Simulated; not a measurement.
# CaF2 (Fluorite): lattice thermal conductivity against temperature, fitted and tested on a withheld row

System: CaF2 (Fluorite), 1 Ca and 2 F in the cell, space group Fm-3m. Cell as run: a = 3.847, b = 3.847, c = 3.847 Å, angles 60.0, 60.0, 60.0°, 3 atoms. From the study “Heat carried by phonons in CaF2 (Fluorite, Fm-3m)”.

Method: DFT r2SCAN, scalar-relativistic, plane waves, PAW; PAW set soft_1. Settings shared by all rows: cutoff 500 eV, 6×6×6 k-mesh, fixed occupations, search for lower states off, third order supercell 3×3×3, pair cutoff 4.611 Å, distances inside cutoff 4, atoms in the supercell 81, q-mesh of the transport sums 19×19×19, isotopes natural, dipole term asked on, 6×6×6 q-mesh, PAW set soft 1. The program's warnings: phonon interpolation lacks quadrupole term and rigid motions undeclared. A measured thermal conductivity near room temperature is 9.76 W/m/K (arXiv:1611.05481); the calculated 12.1 W/m/K differs by +24 %. Four-phonon, defect and boundary scattering, which are left out, would lower the calculated value; thermal expansion is left out too. The conductivities include the coherence part between close branches; the shares for grains, isotopes, branches and paths are of the relaxation-time populations alone. Cubic couplings among atoms farther apart than the pair cutoff are dropped, and neither the cutoff nor the q-mesh was shown to be converged here.

The table, with one value held back:

```tsv
temperature (K)	lattice thermal conductivity (W/m/K)
100	44.47
150	25.29
200	18.31
300	12.14
400	?
500	7.48
600	6.33
800	4.91
```

Q: Fit the rows given and predict the lattice thermal conductivity at temperature = 400 K.

**Law.** When phonons scatter mainly on other phonons, their number grows with T and κ falls roughly as 1/T at high temperature, a straight line of ln κ against ln T. Only rows from 300 K up are used. In symbols, ln κ = c0 + c1 ln T, with lattice thermal conductivity in W/m/K.

**Fit.** Least squares on 4 rows: the means are 6.24998 for ln T and 1.98632 for ln κ; the sums about the means are Sxx = 0.510044 and Sxy = -0.471968. So c1 = Sxy/Sxx = -0.92535 and c0 = 1.98632 − c1 × 6.24998 = 7.7697.

```tsv
temperature (K)	ln T	ln κ	computed	fit	computed − fit
300	5.7038	2.4965	12.14	12.082	0.058
500	6.2146	2.0122	7.48	7.531	-0.051
600	6.3969	1.8453	6.33	6.362	-0.032
800	6.6846	1.5913	4.91	4.875	0.035
```

The exponent is c1 = -0.925, against −1 for the simple law.

**Prediction.** At temperature = 400 K, ln T = 5.9915, the fit gives ln κ = 2.2255, so the law predicts 9.258 W/m/K. The computed value is 9.21 W/m/K, 0.048 below the prediction (0.5 % of it). The row lies between fitted rows, so this is an interpolation.

Measured cost: 13 min on 1 × NVIDIA GB200 (shared by up to 2 runs) with 18 threads of Arm Neoverse V2, shared host (finite-displacement phonons and thermal conductivity, r2SCAN, CaF2, 3 atoms in the unit cell, k-mesh 6×6×6, cutoff 500 eV, q-mesh 6×6×6, third-order supercell 3×3×3, dense mesh 19×19×19).

[Logs are printed without paths, hosts, clocks, repeated set-up lines and the standing remarks that a program may print on its own settings, such as how far it seeks lower states.]

[Hosts, paths, dates, database ids (printed as entryN), source tags and the programs' standing remarks are cut or masked in the printed files.]

[A step with changed settings may run another functional than the one named; its input shows which.]
